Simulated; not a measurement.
# Angle-resolved view of the (100) face of hcp Tl (8-atom slab), part 3 of 3

How far below the vacuum do the levels of the (100) face of hcp Tl (8-atom slab) lie, and where along the normal do they sit?

DFT, PBE, plane-wave PAW, default files, scalar-relativistic (the session's first sound run).

So far, work function, upper face (eV): step 3 (relaxing the atoms) 3.56; step 4 (bands by layer) 3.55.

## (5) With spin–orbit coupling

This step: DFT, PBE, plane-wave PAW, default files, with spin-orbit coupling.

Spin–orbit coupling splits and shifts levels of heavy atoms, so the bands are solved again with spinors.

File input.yaml:

```yaml
crystal:
  lattice:
    - [3.456, 0.0, 0.0]
    - [0.0, 5.525, 0.0]
    - [0.0, 0.0, 23.9742739168]
  atoms:
    - { symbol: Tl, position: [0.5, 0.75, 0.7378088636] }
    - { symbol: Tl, position: [0.5, 0.25, 0.6613314391] }
    - { symbol: Tl, position: [1.0, 0.75, 0.6082223439] }
    - { symbol: Tl, position: [1.0, 0.25, 0.520806913] }
    - { symbol: Tl, position: [0.5, 0.75, 0.479193087] }
    - { symbol: Tl, position: [0.5, 0.25, 0.3917776561] }
    - { symbol: Tl, position: [1.0, 0.75, 0.3386685609] }
    - { symbol: Tl, position: [1.0, 0.25, 0.2621911364] }
kpoints:
  mp_grid: { grid: [12, 8, 1] }
  band_path:
    path:
      - [0.5, 0.0, 0.0]
      - [0.0, 0.0, 0.0]
      - [0.0, 0.5, 0.0]
      - [0.5, 0.5, 0.0]
      - [0.5, 0.0, 0.0]
    npoints: 15
scf:
  occupations: { method: fermi_dirac, width: 0.05 }
  n_extra_bands: 32
hamiltonian:
  xc: pbe
  pseudopotentials: { kind: paw_fr }
output:
  forces: true
  write_potential: true
  volumetric_format: []
  fatbands: true
magnetization:
  noncollinear: true
  spin_orbit: true
```

The run is started by

```
$ dft run input.yaml --threads 4 --pin off --max-ram 12288MiB --backend cpu --events-out ev --progress --plain --runs-dir out
```

Numbers of over 12 decimals in the logs are rounded to 6 here.

Output:

```text
[...]
non-collinear run that drives no moment, with spin-orbit: no starting moment large enough to seed its density (crystal.atoms[].spin), no starting occupations that ask for one, no magnetisation constraint and no magnetic field, so the semilocal B_xc is pinned to zero
Crystal: 8 atoms, lattice volume = 457.774 Å³
Basis set: ecut = 420 eV, 8961 PW (Γ), exchange–correlation on 48×80×324 points (8 copies of the dense FFT grid, shifted against one another)
Bands: 136, of which v1, the nominal top of the filled ones, is band 104 counted from 1 (103 counted from 0)
Symmetry: 8 space group operations + 8 with time reversal
[...]
k-points: 35 of 96
Projection manifold: j_resolved (fully-relativistic pseudo-atomic orbitals)
[...]
SCF iter   1: F=—  HF=-91839.274191 eV  |F-HF|=—  |Δ(HF+E_count)|=         —  Δρ=8.43e-3  dr2=3.84e0  dr2_m=0.00e0 (ungated)  ethr=3.10e-3  |M|=0.00e0 ∫|m|=0.00e0 μB  |m|>n=0.0e0 m-floor=0.0e0 τ_xc=0.0e0  β_m=1.00  ⟨swp⟩=6.0  Hψ=10598  notcnv=0  defer=246
[...]
spin=Noncollinear: LDOS preconditioning applied to the charge; magnetization (m_x, m_y, m_z) channels mix plain (no charge-response kernel on spin).
SCF iter   2: F=—  HF=-91838.923426 eV  |F-HF|=—  |Δ(HF+E_count)|=   3.51e-1  Δρ=6.64e-3  dr2=3.09e-1  dr2_m=0.00e0 (ungated)  ethr=3.10e-3  |M|=0.00e0 ∫|m|=0.00e0 μB  |m|>n=0.0e0 m-floor=0.0e0 τ_xc=0.0e0  β_m=0.93  ⟨swp⟩=3.0  Hψ=4760  notcnv=0  defer=696
[...]
SCF iter   9: F=-91838.863641 eV  HF=-91838.863641 eV  |F-HF|=7.71e-9  |Δ(HF+E_count)|=   1.48e-8  Δρ=1.75e-6  dr2=3.35e-8  dr2_m=0.00e0 (ungated)  ethr=9.62e-11  |M|=0.00e0 ∫|m|=0.00e0 μB  |m|>n=0.0e0 m-floor=0.0e0 τ_xc=0.0e0  ⟨swp⟩=19.7  Hψ=20106  notcnv=0
SCF 1 converged in 9 iterations: F = -91838.863641 eV  dr2 = 3.35e-8
[...]
SCF converged after 9 iterations
Magnetization: |M| = 0.0000 μB,  M = (+0.0000, +0.0000, +0.0000) μB
Absolute magnetization: 0.0000 μB (∫|m|)
  site 0: m = (+0.0000, +0.0000, +0.0000) μB, |m| = 0.0000 μB  (R = 1.37 Å)
  site 1: m = (+0.0000, +0.0000, +0.0000) μB, |m| = 0.0000 μB  (R = 1.37 Å)
  site 2: m = (+0.0000, +0.0000, +0.0000) μB, |m| = 0.0000 μB  (R = 1.43 Å)
  site 3: m = (+0.0000, +0.0000, +0.0000) μB, |m| = 0.0000 μB  (R = 1.41 Å)
  site 4: m = (+0.0000, +0.0000, +0.0000) μB, |m| = 0.0000 μB  (R = 1.41 Å)
  site 5: m = (+0.0000, +0.0000, +0.0000) μB, |m| = 0.0000 μB  (R = 1.43 Å)
  site 6: m = (+0.0000, +0.0000, +0.0000) μB, |m| = 0.0000 μB  (R = 1.37 Å)
  site 7: m = (+0.0000, +0.0000, +0.0000) μB, |m| = 0.0000 μB  (R = 1.37 Å)
Free energy (F): -91838.863641 eV
[...]
Internal energy: -91838.813961 eV  (E = F + TS)
E sigma→0 (E₀):  -91838.838801 eV
Entropy (-TS):   -0.049680 eV (-6.210 meV/atom)
Fermi energy:    3.290209 eV
[...]
--- Forces (eV/Å), atoms counted from 1 ---
  atom   1  Tl     0.00000000     0.00000000    -0.00804032
  atom   2  Tl     0.00000000     0.00000000     0.00365027
  atom   3  Tl     0.00000000     0.00000000    -0.02463024
  atom   4  Tl     0.00000000     0.00000000     0.15193184
  atom   5  Tl     0.00000000     0.00000000    -0.15193184
  atom   6  Tl     0.00000000     0.00000000     0.02463024
  atom   7  Tl     0.00000000     0.00000000    -0.00365027
  atom   8  Tl     0.00000000     0.00000000     0.00804032
  max |Σ_I F_I| component: 1.73e-18 eV/Å
--- Band table (eV; the first three rows and the last of 35) ---
  k-point 0: bands = [... 100 lower, 2.4989, 2.4989, 2.6844, 2.6844, 3.7124, 3.7124, 3.9961, 3.9961, ... 28 higher]
  k-point 1: bands = [... 100 lower, 2.2946, 2.2946, 3.0146, 3.0146, 3.5306, 3.5306, 3.9653, 3.9653, ... 28 higher]
  k-point 2: bands = [... 100 lower, 2.9627, 2.9627, 3.2109, 3.2109, 3.3402, 3.3402, 4.2258, 4.2258, ... 28 higher]
  k-point 34: bands = [... 100 lower, 1.7711, 1.7711, 1.7711, 1.7711, 2.4572, 2.4572, 2.4572, 2.4572, ... 28 higher]
```

Wall time 11 min (4 threads of Arm Neoverse V2, shared host); peak memory 5.2 GiB.

Numbers from this step:

| Item | Value |
| --- | --- |
| free energy | -91838.8636 eV |
| energy at zero smearing | -91838.8388 eV |
| smearing term TS | 0.04968 eV |
| Fermi energy | 3.290 eV |
| work function, upper face | 3.691 eV |
| work function, lower face | 3.691 eV |

The electronic bands at the labelled points (eV, zero at the Fermi level; # counts the bands kept):

| point | #13 | #14 | #17 | #18 | #21 | #22 | #23 | #24 |
| --- | --- | --- | --- | --- | --- | --- | --- | --- |
| X | -0.43 | -0.43 | 0.27 | 0.27 | 0.62 | 0.62 | 0.62 | 0.62 |
| 0.47 of the way | -0.39 | -0.39 | 0.38 | 0.38 | 1.13 | 1.13 | 1.39 | 1.39 |
| Γ | -0.79 | -0.79 | 0.42 | 0.42 | 1.57 | 1.57 | 1.94 | 1.94 |
| 0.47 of the way | -0.39 | -0.39 | 0.02 | 0.02 | 1.73 | 1.73 | 2.24 | 2.24 |
| Y | -0.28 | -0.28 | 1.51 | 1.51 | 3.00 | 3.00 | 3.00 | 3.00 |
| 0.47 of the way | 0.07 | 0.07 | 1.33 | 1.33 | 1.90 | 1.90 | 2.18 | 2.18 |
| S | -1.52 | -1.52 | -0.83 | -0.83 | -0.37 | -0.37 | -0.37 | -0.37 |
| 0.53 of the way | -1.01 | -1.01 | -0.33 | -0.33 | 0.03 | 0.03 | 0.03 | 0.03 |
| X | -0.43 | -0.43 | 0.27 | 0.27 | 0.62 | 0.62 | 0.62 | 0.62 |

Side by side:

| quantity | this run | base run | difference |
| --- | --- | --- | --- |
| work function, upper face (eV) | 3.6907 | 3.5543 | 0.136 |
| work function, lower face (eV) | 3.6907 | 3.5543 | 0.136 |

The two runs differ clearly in the work function, upper face: 3.69 eV against 3.55 eV.

## (6) Constant-energy maps

This step: DFT, PBE, plane-wave PAW, default files, scalar-relativistic.

Analysers record intensity over the zone at fixed energy, so the same weights are taken on a square grid of wave vectors.

File input.yaml:

```yaml
crystal:
  lattice:
    - [3.456, 0.0, 0.0]
    - [0.0, 5.525, 0.0]
    - [0.0, 0.0, 23.9742739168]
  atoms:
    - { symbol: Tl, position: [0.5, 0.75, 0.7378088636] }
    - { symbol: Tl, position: [0.5, 0.25, 0.6613314391] }
    - { symbol: Tl, position: [1.0, 0.75, 0.6082223439] }
    - { symbol: Tl, position: [1.0, 0.25, 0.520806913] }
    - { symbol: Tl, position: [0.5, 0.75, 0.479193087] }
    - { symbol: Tl, position: [0.5, 0.25, 0.3917776561] }
    - { symbol: Tl, position: [1.0, 0.75, 0.3386685609] }
    - { symbol: Tl, position: [1.0, 0.25, 0.2621911364] }
kpoints:
  mp_grid: { grid: [12, 8, 1] }
scf:
  occupations: { method: fermi_dirac, width: 0.05 }
  n_extra_bands: 16
hamiltonian:
  xc: pbe
  pseudopotentials: { kind: paw }
output:
  forces: true
  write_potential: true
  volumetric_format: []
  eigenstates:
    kpoints:
      - [0.3801055, 0.0089939, 0.0]
      - [0.442095, 0.0089939, 0.0]
      - [-0.4959156, 0.0089939, 0.0]
      - [-0.4339261, 0.0089939, 0.0]
      - [-0.3719367, 0.0089939, 0.0]
      - [-0.3099472, 0.0089939, 0.0]
      # [... 113 more points ...]
      - [-0.0619894, 0.0, 0.0]
      - [0.0, 0.0, 0.0]
    e_range: [-3.0, 1.5]
    unfold:
      supercell_matrix: [[1, 0, 0], [0, 1, 0], [0, 0, 1]]
      layers:
        axis: 3
        edges: [0.095345, 0.365224, 0.396967, 0.603033, 0.634776, 0.904654]
```

Output:

```text
[...]
Crystal: 8 atoms, lattice volume = 457.774 Å³
Basis set: ecut = 420 eV, 8961 PW (Γ), exchange–correlation on 48×80×324 points (8 copies of the dense FFT grid, shifted against one another)
Bands: 68, of which v1, the nominal top of the filled ones, is band 52 counted from 1 (51 counted from 0)
Symmetry: 8 space group operations
[...]
k-points: 35 of 96
[...]
SCF iter   1: F=—  HF=-91552.313366 eV  |F-HF|=—  |Δ(HF+E_count)|=         —  Δρ=1.23e-3  dr2=1.48e-1  ethr=1.77e-3  ⟨swp⟩=6.1  Hψ=10032  notcnv=0  defer=58
[...]
SCF iter   7: F=-91552.303176 eV  HF=-91552.303176 eV  |F-HF|=5.12e-9  |Δ(HF+E_count)|=   1.86e-8  Δρ=2.51e-6  dr2=5.41e-8  ethr=9.62e-11  ⟨swp⟩=17.2  Hψ=19998  notcnv=0
SCF 1 converged in 7 iterations: F = -91552.303176 eV  dr2 = 5.41e-8
[...]
SCF converged after 7 iterations
Free energy (F): -91552.303176 eV
[...]
Internal energy: -91552.251645 eV  (E = F + TS)
E sigma→0 (E₀):  -91552.277411 eV
Entropy (-TS):   -0.051531 eV (-6.441 meV/atom)
Fermi energy:    3.457908 eV
[...]
--- Forces (eV/Å), atoms counted from 1 ---
  atom   1  Tl     0.00000000     0.00000000     0.04335634
  atom   2  Tl     0.00000000     0.00000000     0.05120932
  atom   3  Tl     0.00000000     0.00000000    -0.06260498
  atom   4  Tl     0.00000000     0.00000000     0.15712266
  atom   5  Tl     0.00000000     0.00000000    -0.15712266
  atom   6  Tl     0.00000000     0.00000000     0.06260498
  atom   7  Tl     0.00000000     0.00000000    -0.05120932
  atom   8  Tl     0.00000000     0.00000000    -0.04335634
  max |Σ_I F_I| component: 6.94e-18 eV/Å
--- Band table (eV; the first three rows and the last of 35) ---
  k-point 0: bands = [... 48 lower, 1.2281, 1.9612, 2.6049, 2.9286, 3.6946, 4.1063, 4.9550, 5.2496, ... 12 higher]
  k-point 1: bands = [... 48 lower, 1.8996, 2.1323, 2.4108, 3.2946, 3.6164, 3.9158, 4.7110, 5.3441, ... 12 higher]
  k-point 2: bands = [... 48 lower, 1.7753, 2.4666, 3.0911, 3.3227, 3.4706, 4.3158, 5.1412, 5.6634, ... 12 higher]
  k-point 34: bands = [... 48 lower, 1.8169, 1.8169, 1.8774, 1.8774, 2.5845, 2.5845, 3.0704, 3.0704, ... 12 higher]
```

It took 63 s on 4 threads; peak memory 2 GiB; 4.1 min of CPU time.

Numbers from this step:

| Property | Result |
| --- | --- |
| free energy | -91552.3032 eV |
| energy at zero smearing | -91552.2774 eV |
| smearing term TS | 0.05153 eV |
| Fermi energy | 3.458 eV |
| work function, upper face | 3.554 eV |
| work function, lower face | 3.554 eV |

A(k, E = +0.00 eV), top over kx and ky. Zero: Fermi level; centre [0, 0, 0]; axes [1, 0, 0], [0, 1, 0].

Ten even steps from '_' (0.12 eV⁻¹) to '@' (2.68 eV⁻¹):
```
::______..--__--__________--__--..______::
____--____--..____======____..--____--____
::--..--__::**..__......__..**::__--..--::
::==__::::--..++++..__..++++..--::::__==::
__==__++__..::::++______++::::..__++__==__
::@@__++##__--@@..______..@@--__##++__@@::
__==__++__......++..__..++......__++__==__
..--__::..==::**++..__..++**::==..::__--..
..--..==__::++..____..____..++::__==..--..
____..____==::____==##==____::==____..____
::______..::__--__________--__::..______::
____..____==::____==##==____::==____..____
..--..==__::++..____..____..++::__==..--..
..--__::..==::**++..__..++**::==..::__--..
__==__++__......++..__..++......__++__==__
::@@__++##__--@@..______..@@--__##++__@@::
__==__++__..::::++______++::::..__++__==__
::==__::::--..++++..__..++++..--::::__==::
::--..--__::**..__......__..**::__--..--::
____--____--..____======____..--____--____
::______..--__--__________--__--..______::
```
Columns: kx (Å⁻¹) from -1.13 to 1.13; rows upwards: ky (Å⁻¹) from -1.13 to 1.13.

A(k, E = -0.50 eV), top over kx and ky. Zero: Fermi level; centre [0, 0, 0]; axes [1, 0, 0], [0, 1, 0].

Values in eV⁻¹, 12 rows by 16 columns, each cell a mean:
```
0.41 0.60 0.41 0.60 0.90 0.62 0.33 0.63 0.63 0.33 0.62 0.90 0.60 0.41 0.60 0.41
0.27 0.59 0.74 0.32 0.70 0.34 0.89 0.99 0.99 0.89 0.34 0.70 0.32 0.74 0.59 0.27
0.82 0.91 0.64 0.88 0.59 0.21 0.23 0.64 0.64 0.23 0.21 0.59 0.88 0.64 0.91 0.82
0.72 0.76 0.59 0.89 0.44 0.11 0.24 0.71 0.71 0.24 0.11 0.44 0.89 0.59 0.76 0.72
0.27 0.59 0.66 0.32 0.65 0.32 0.80 0.58 0.58 0.80 0.32 0.65 0.32 0.66 0.59 0.27
0.34 0.54 0.44 0.51 1.08 0.54 0.46 0.50 0.50 0.46 0.54 1.08 0.51 0.44 0.54 0.34
0.34 0.54 0.44 0.51 1.08 0.54 0.46 0.50 0.50 0.46 0.54 1.08 0.51 0.44 0.54 0.34
0.27 0.59 0.66 0.32 0.65 0.32 0.80 0.58 0.58 0.80 0.32 0.65 0.32 0.66 0.59 0.27
0.72 0.76 0.59 0.89 0.44 0.11 0.24 0.71 0.71 0.24 0.11 0.44 0.89 0.59 0.76 0.72
0.82 0.91 0.64 0.88 0.59 0.21 0.23 0.64 0.64 0.23 0.21 0.59 0.88 0.64 0.91 0.82
0.27 0.59 0.74 0.32 0.70 0.34 0.89 0.99 0.99 0.89 0.34 0.70 0.32 0.74 0.59 0.27
0.41 0.60 0.41 0.60 0.90 0.62 0.33 0.63 0.63 0.33 0.62 0.90 0.60 0.41 0.60 0.41
```
Columns: kx (Å⁻¹) from -1.13 to 1.13; rows upwards: ky (Å⁻¹) from -1.13 to 1.13.

Levels are drawn here with a half width of 0.08 eV, so heights of A(k,E) don't compare between steps with other widths.

In the map at +0.00 eV the intensity peaks 0.66 Å⁻¹ from the map's centre (the map runs past the first zone), and 33 % of the points pass 30 % of that peak; the grid step of 0.11 Å⁻¹ is coarse against sharp contours.

## (7) Outcome

```yaml
work_function: 3.55 eV
```

**Reading.** The Fermi level of the (100) face of hcp Tl (8-atom slab) lies 3.55 eV below the vacuum. No level with weight over 0.3 between −3.0 and 3.0 eV at the labelled points has over 36 % of its weight in the top region and under 6 % in the middle, the test used here for a surface state; levels near these limits can still be surface states of a thicker slab. At 21.2 eV the valence spectrum has its highest listed peaks within 9.85 eV at 0.3 eV (Tl 6p) and 5.3 eV (Tl 6p). At 1486.7 eV the valence spectrum has its highest listed peak within 13 eV at 11.4 eV (Tl 5d). The shell named is the one with most of the intensity, cross sections included, not always the one with most states there. With spin-orbit coupling on, the work function moves from 3.55 to 3.69 eV. Semilocal functionals put filled localised shells such as Tl 5d too near the top of the filled states. Small or evenly spaced maxima in the DOS and spectra can be ripples of the k-mesh or the slab's few quantum-well levels. The slab's own atoms span 11.4 Å, so bulk bands appear as a few quantum-well levels, and states of the two faces can mix.

[Logs are printed without paths, hosts, clocks, repeated set-up lines and the standing remarks that a program may print on its own settings, such as how far it seeks lower states.]

[Hosts, paths, dates, database ids (printed as entryN), source tags and the programs' standing remarks are cut or masked in the printed files.]

[Maps of the electrostatic potential energy from the program leave out the sawtooth potential of an applied field or a dipole correction, so their vacuum need not be flat; work functions include it.]
